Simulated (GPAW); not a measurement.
Computed results, one entry a study.

```cif
data_hf8si15c
_symmetry_space_group_name_H-M 'P 1'
_symmetry_Int_Tables_number 1
_cell_length_a 7.3440
_cell_length_b 7.5128
_cell_length_c 8.1554
_cell_angle_alpha 83.683
_cell_angle_beta 116.760
_cell_angle_gamma 104.145
_cell_volume 389.59
loop_
_atom_site_label
_atom_site_type_symbol
_atom_site_fract_x
_atom_site_fract_y
_atom_site_fract_z
_atom_site_occupancy
Hf1 Hf 0.62368 0.21543 0.12500 1
Hf2 Hf 0.86504 0.21160 0.62121 1
Hf3 Hf 0.11132 0.21939 0.12500 1
Hf4 Hf 0.36884 0.21160 0.62880 1
Hf5 Hf 0.13183 0.78505 0.36724 1
Hf6 Hf 0.38794 0.78941 0.87381 1
Hf7 Hf 0.63913 0.78941 0.37619 1
Hf8 Hf 0.88959 0.78506 0.88275 1
C9 C 0.86746 0.49098 0.12501 1
Si10 Si 0.18458 0.49949 0.62317 1
Si11 Si 0.42976 0.50093 0.12500 1
Si12 Si 0.68641 0.49949 0.62683 1
Si13 Si 0.82315 0.50220 0.35677 1
Si14 Si 0.06715 0.50187 0.86957 1
Si15 Si 0.32258 0.50187 0.38043 1
Si16 Si 0.59140 0.50221 0.89325 1
Si17 Si 0.78671 0.89438 0.12500 1
Si18 Si 0.03937 0.88936 0.62654 1
Si19 Si 0.28871 0.89189 0.12500 1
Si20 Si 0.53782 0.88936 0.62346 1
Si21 Si 0.96775 0.10579 0.37759 1
Si22 Si 0.21361 0.10918 0.87744 1
Si23 Si 0.46117 0.10918 0.37256 1
Si24 Si 0.71516 0.10579 0.87242 1
_calc_subject 'Core-hole calculation of the C K edge in C on a Si site in HfSi2'
_calc_method 'X-ray absorption from dipole matrix elements to empty bands, plane-wave PAW PBE (and 2 further levels or steps)'
_calc_program 'GPAW 26.7.0'
_calc_settings_of_one_run 'absorber element C, edge K, core hole XCH, cutoff 400 eV, 3×2×3 k-mesh, smearing width 0.1 eV, charge keyword -1 e, hole distance 7.344 Å, k mesh spectrum 3×3×3, empty bands 222, core width tabulated 0.0868 eV'
_calc_cost '7 runs, 80 min in all on 4 MPI ranks of Arm Neoverse N1, shared host (the runs of this entry)'
_calc_notes 'The mesh is coarse (0.33 Å⁻¹ between points), so small maxima may be mesh ripples.'
_calc_absorber_and_edge 'C K, atom 9 of the ground-state input (counted from 1)'
_calc_surroundings '2 Si at 2.07 Å and 1 Hf at 2.38 Å (distorted pyramidal; the defect atom itself)'
_calc_highest_intensity_below_16_ev '1.6 eV above the zero, height 1.87'
_calc_photon_energy_of_the_zero_with_the_added_terms '282.9 eV (raw 289.6 eV; uncertain by a few eV)'
```

[Logs are printed without paths, hosts, clocks, repeated set-up lines and the standing remarks that a program may print on its own settings, such as how far it seeks lower states.]

[Hosts, paths, dates, database ids (printed as entryN), source tags and the programs' standing remarks are cut or masked in the printed files.]

[Lists of maxima count a maximum above −3 eV only where it reaches 4 % of the highest in the window and stands out from its surroundings by 2 % of it (1.5 % where it reaches 55 %); shoulders and weaker maxima are passed over, and of the rest the first, up to two pre-edge ones and the few strongest are named.]
